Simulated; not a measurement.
# The substitutional impurity F_N in GaN (F-43m) at charge −1, part 2 of 2

Wanted: the geometry of F_N at charge −1 in GaN (F-43m), and the states that it brings. We take a cell of 54 host atoms with 1 N taken out and 1 F put in.

Plane-wave PAW DFT, r2SCAN; relaxation and single points of a defect supercell at fixed charge in a uniform background.

So far: Set-up; Geometry, r2SCAN.

## Step 3: Single point on the relaxed structure

Level of this step: plane-wave PAW DFT, r2SCAN; single point of a charged defect supercell on the structure relaxed with r2SCAN; PAW set soft_1.

This run also reports how far each state near the gap is spread, and the spin density at the nuclei.

qm1_M1.point/input.yaml reads:

```yaml
crystal:
  checkpoint: "../qm1_M1.relax.run"
  host: checkpoint
total_charge: -1
basis:
  ecutwfc: 500
  xc_grid: 2
hamiltonian:
  xc: r2scan
  pseudopotentials: { kind: paw, paw: { folder: soft_1 } }
kpoints:
  mp_grid: { grid: [2, 2, 2], shift: [0.5, 0.5, 0.5] }
magnetization:
  spin_polarized: true
  initial_magnetization: 1
  spin_locking: { lock_magnetization: hard }
scf:
  occupations: { method: fixed }
  max_iter: 60
output:
  forces: true
  eigenvalues: true
  charged_corrections:
    epsilon: 6.0
    static_epsilon: 10.56
    defect_position: [0.416667, 0.416667, 0.416667]
  eigenstates: { localisation: true }
  populations: true
  efg: {}
checkpoint:
  read: "../qm1_M1.relax.run"
  write: "../qm1_M1.point.run"
  compress: false
  write_wavefunctions: false
  write_every: 100000
```

Launch:

```
$ dft run input.yaml --threads 4 --pin off --max-ram 15073MiB --backend cpu --events-out ev --progress --plain --runs-dir out
```

Numbers of over 12 decimals in the logs are rounded to 6 here.

Log:

```text
[...]
crystal.checkpoint: the structure is that of <dir>, a `relax` run, at its step 15: its result, under r2scan at a charge of -1 e; 54 atoms read, 0 with a starting moment; crystal.structure_sha256 for this input is
[...]
Crystal: 54 atoms, lattice volume = 614.353 Å³
Basis set: ecut = 500 eV, 15593 PW (Γ), exchange–correlation on 144×144×144 points (8 copies of the dense FFT grid, shifted against one another)
Bands: 299, of which v1, the nominal top of the filled ones, is band 245 counted from 1 (244 counted from 0)
Symmetry: 1 space group operations
[...]
k-points: 4 of 8 (time reversal used)
[...]
Stability of the state it starts from, as read at its close in the collinear treatment: not read, because the mixer in use, unlike msr1, does not test its closes by its own steps (another_mixer); its run was given moments
Starting moments: Σ|m| = 1 μB on 54 of 54 sites; this step starts from the density that it was given
[...]
SCF iter   1: F=—  HF=-113170.654867 eV  |F-HF|=—  |Δ(HF+E_count)|=         —  Δρ=7.77e-7 (↑7.77e-7 ↓7.59e-7)  dr2=8.22e-9  dr2_τ=1.01e-10  dr2_m=6.85e-12  M=1.000 μB ∫|m|=1.085 μB  β_m=1.20  ethr=5.33e-12  ⟨swp⟩=3.0  Hψ=5892  notcnv=0
[...]
SCF iter   2: F=-113170.654867 eV  HF=-113170.654867 eV  |F-HF|=6.87e-9  |Δ(HF+E_count)|=   6.78e-9  Δρ=6.05e-7 (↑6.05e-7 ↓6.04e-7)  dr2=5.42e-9  dr2_τ=5.62e-11  dr2_m=4.34e-13  M=1.000 μB ∫|m|=1.085 μB  ethr=1.68e-12  ⟨swp⟩=2.2  Hψ=4382  notcnv=0
SCF 1 converged in 2 iterations: F = -113170.654867 eV  dr2 = 5.42e-9
[...]
this state was not tested for a lower state beside it, because the mixer in use, unlike msr1, does not test its closes by its own steps (another_mixer; see scf.mixing.algorithm and scf.lower_state_search)
SCF converged after 2 iterations
Magnetization: 1.0000 μB (245.0000 up, 244.0000 down)
Absolute magnetization: 1.0434 μB (∫|ρ↑−ρ↓|, with the PAW one-centre terms)
[...]
Per-site moments (μB) at R_I (Å): [(0.00169379, 0.802722), (0.014922, 0.802609), (0.010116, 0.806127), [... 51 left out ...]
Free energy (F): -113170.654867 eV
[...]
Internal energy: -113170.654867 eV  (E = F + TS)
E sigma→0 (E₀):  -113170.654867 eV
Fermi energy:    12.789259 (↑ 13.132284, ↓ 10.626099) eV
[...]
--- Forces (eV/Å), atoms counted from 1 ---
  atom   1  Ga    -0.00071566    -0.00028383    -0.00012772
  atom   2  N     -0.00012198    -0.00029419     0.00106617
  [... 13 atoms left out ...]
  atom  16  N      0.00124385     0.00085526    -0.00165038
  [... 9 atoms left out ...]
  atom  26  N     -0.00034331     0.00081629     0.00068488
  atom  27  Ga    -0.00438170    -0.00533460     0.00146342
  atom  28  F      0.00496876     0.00363532    -0.00043053
  atom  29  Ga     0.00043729     0.00309176     0.00623593
  [... 2 atoms left out ...]
  atom  32  N      0.00002391     0.00162960     0.00023335
  atom  33  Ga    -0.00006068    -0.00187830    -0.00147677
  [... 6 atoms left out ...]
  atom  40  N      0.00182805    -0.00021631    -0.00106637
  [... 3 atoms left out ...]
  atom  44  N      0.00148594    -0.00023570    -0.00068879
  atom  45  Ga    -0.00033362     0.00258455    -0.00417788
  [... 9 atoms left out ...]
  max |Σ_I F_I| component: 2.34e-3 eV/Å
--- PAW observables at the nuclei: V_zz in 10²¹ V/m², potentials from the cell's mean, atoms counted from 1 ---
  [... 30 lines on atoms farther from the defect left out ...]
  atom  16  N  V_zz =    +1.505986   η = 0.5110   by run symmetry: allowed
            electrostatic potential = -518.053434 V   contact ρ = 1413.854432 e/Å³   contact ρ_s (e/Å³): all electrons +1.317137, valence +1.274391
  [... 18 lines on atoms farther from the defect left out ...]
  atom  26  N  V_zz =    +1.056311   η = 0.8307   by run symmetry: allowed
[...]
atom  27  Ga V_zz =   +17.102915   η = 0.0556   by run symmetry: allowed
[...]
atom  28  F  V_zz =   +13.923871   η = 0.0879   by run symmetry: allowed
[...]
atom  29  Ga V_zz =   +16.621777   η = 0.0297   by run symmetry: allowed
[...]
atom  32  N  V_zz =    -0.855669   η = 0.5019   by run symmetry: allowed
[...]
atom  33  Ga V_zz =    +5.017270   η = 0.6808   by run symmetry: allowed
[...]
atom  40  N  V_zz =    +1.503830   η = 0.5106   by run symmetry: allowed
[...]
atom  44  N  V_zz =    -0.856145   η = 0.5016   by run symmetry: allowed
[...]
atom  45  Ga V_zz =    +5.026195   η = 0.6764   by run symmetry: allowed
[...]
--- Charged-cell corrections in eV (Makov–Payne, q = -1.000 e, ε = 6.000 of the electrons, 10.560 with the ions) ---
[...]
E_corr1          = +0.407697  (monopole, q²α_M/2εL)
  F Makov-Payne    = n/a  (the rows are of the electrons' constant alone; dft place-levels tells what screens the charge)
[...]
--- Band table (eV; the first three rows and the last of 8) ---
[...]
[... further k-points left out ...]
--- Löwdin populations: 54 sites ---
  site symbol       q [e]    m [muB]
     0     Ga     12.1854     0.0106
     1      N      5.8159     0.0171
  [... 13 atoms left out ...]
    15      N      5.7946     0.0330
  [... 9 atoms left out ...]
    25      N      5.8120     0.0185
    26     Ga     12.1016     0.0185
    27      F      7.4428     0.0112
    28     Ga     12.1170     0.0374
  [... 2 atoms left out ...]
    31      N      5.8146     0.0191
    32     Ga     12.5124     0.0921
  [... 6 atoms left out ...]
    39      N      5.7946     0.0330
  [... 3 atoms left out ...]
    43      N      5.8146     0.0191
    44     Ga     12.5121     0.0920
  [... 9 atoms left out ...]
  spilling = 0.001737 (of n_electrons = 489.000000)
```

The job ended after 2 min (4 threads of Intel Xeon Platinum 8375C at 2.90GHz (Ice Lake), shared host; peak memory 4.8 GiB; 6.9 min of CPU time).

States next to the filling edge at the first k-point, on the run's own zero (eigenstates.tsv). The participation number counts the atoms that a state is spread over, of 54; bands count from 0.

```tsv
spin	band	energy (eV)	occupation	participation	largest share on	share
down	238	8.713	1.00	29.6	N16	0.06
down	239	8.855	1.00	32.8	N54	0.06
down	240	8.892	1.00	32.8	N54	0.06
down	241	9.278	1.00	33.3	N50	0.04
down	242	9.297	1.00	31.9	N16	0.05
down	243	10.327	1.00	10.1	Ga33	0.19
down	244	12.446	0.00	52.0	Ga27	0.03
down	245	13.649	0.00	39.6	Ga27	0.07
down	246	13.874	0.00	42.1	Ga27	0.05
down	247	13.957	0.00	18.8	Ga45	0.13
down	248	14.119	0.00	48.0	Ga27	0.05
up	239	8.829	1.00	32.8	N54	0.06
up	240	8.861	1.00	32.7	N54	0.06
up	241	9.252	1.00	33.2	N50	0.04
up	242	9.264	1.00	31.9	N16	0.05
up	243	10.209	1.00	10.5	Ga33	0.18
up	244	12.386	1.00	52.0	Ga27	0.03
up	245	13.574	0.00	39.1	Ga27	0.07
up	246	13.773	0.00	36.3	Ga33	0.08
up	247	13.775	0.00	16.7	Ga45	0.15
up	248	14.045	0.00	45.8	Ga27	0.06
up	249	14.175	0.00	48.9	Ga33	0.03
```

Löwdin populations of the atoms near the centre, and their excess over far atoms of the same element, which can also hold differences between inequivalent host sites (the log counts sites from 0):

```tsv
atom	distance from the centre (Å)	electrons	excess
F28	1.07	7.443	-
Ga45	1.78	12.512	0.324
Ga33	1.78	12.512	0.324
Ga29	2.24	12.117	-0.071
Ga27	2.28	12.102	-0.087
N40	3.07	5.795	-0.022
N16	3.08	5.795	-0.022
N26	3.18	5.812	-0.005
```

The atoms' spheres hold 0.48 of the 1 μB, none over 0.03 μB.

Contact couplings A = (2/3) μ0 ge μB gN μN ρs / (2S h), for each element's most abundant magnetic isotope:

```tsv
atom	isotope	distance from the centre (Å)	contact spin density (e/Å³)	A (MHz)
Ga45	69Ga	1.78	4.36	694.6
Ga33	69Ga	1.78	4.35	693.8
Ga3	69Ga	4.90	2.59	412.3
Ga29	69Ga	2.24	1.43	228.0
F28	19F	1.07	0.251	156.4
Ga11	69Ga	3.69	0.747	119.1
Ga23	69Ga	3.69	0.747	119.1
Ga7	69Ga	4.86	0.743	118.4
Ga19	69Ga	4.86	0.741	118.2
Ga27	69Ga	2.28	0.726	115.8
```

From the caveats of place-levels on the r2SCAN run of this state at a 2×2×2 shifted mesh, each cut to its opening words:

- charge −1 (1 μB): it parts from the run at its places by a charge that spreads by about 2.5 Å along one vector (1.3 Å or more is wide), by its potential at epsilon 6, taken for [...]
- charge −1 (1 μB): a band-filling correction moves a carrier to the host's band edge, which changes its energy by -1.352 eV
- charge −1 (1 μB): flagged: stability check not made

## Step 4: What came out

```yaml
charge: −1
total_moment: 1.00 μB, locked in the input
energy_gained_in_the_first_finished_relaxation_of_this_state_as_set_up: 3.03 eV, from the randomly displaced start
largest_displacement_from_the_ideal_sites: 1.08 Å
neighbours_of_f28: Ga 1.86, Ga 1.87, N 2.60, N 2.60, Ga 2.62, Ga 2.62, N 2.62, N 2.62 Å
move_of_f28_off_its_site: 1.08 Å
states_at_the_filling_edge: highest filled above lowest empty
```

What this shows: At charge −1 the cell relaxes by 3.03 eV from its start (a figure that depends in part on that start) in its first finished relaxation; after the last one (r2SCAN) atoms stand up to 1.08 Å from the ideal sites. place-levels (r2SCAN) holds charge −1 at 1 μB, and puts (0/−1) at 2.23 eV (with band filling) above the valence top, with a gap of 2.17 eV. The energy fell by 3.030 eV from the randomly displaced start; against the sites as typed, F28 ends farthest off, by 1.08 Å, once the mean shift is taken out. F28 ends 1.07 Å from where it was put, so the defect's name tells the start alone. Against a neutral run at the same places, place-levels reads the difference in charge as wide (2.50 Å where it is widest against the cell, wide from 1.35 Å); the carrier so read can be that of either run. Under r2SCAN at a 2×2×2 shifted mesh, the highest filled level lies above the lowest empty one, over k-points or spin channels, which fixed occupations don't describe. Under r2SCAN at a 2×2×2 shifted mesh, the place-levels run that reads this state adds a band-filling term of -1.35 eV, which it does where it finds carriers beyond a band edge of the host. Under r2SCAN the spin or a carrier reads as spread out; as far as it is, those hyperfine couplings shrink as the cell grows and aren't those of a centre alone. Limits: r2SCAN makes the gap too small and tends to spread out bound carriers.

[Logs are printed without paths, hosts, clocks, repeated set-up lines and the standing remarks that a program may print on its own settings, such as how far it seeks lower states.]

[Hosts, paths, dates, database ids (printed as entryN), source tags and the programs' standing remarks are cut or masked in the printed files.]

[A defect's name tells the site on which it was built; relaxed atoms can leave that site.]

[For some hosts the program warned that the k-mesh of the response run may be too coarse for force constants and the static dielectric constant; such warnings are not shown here.]
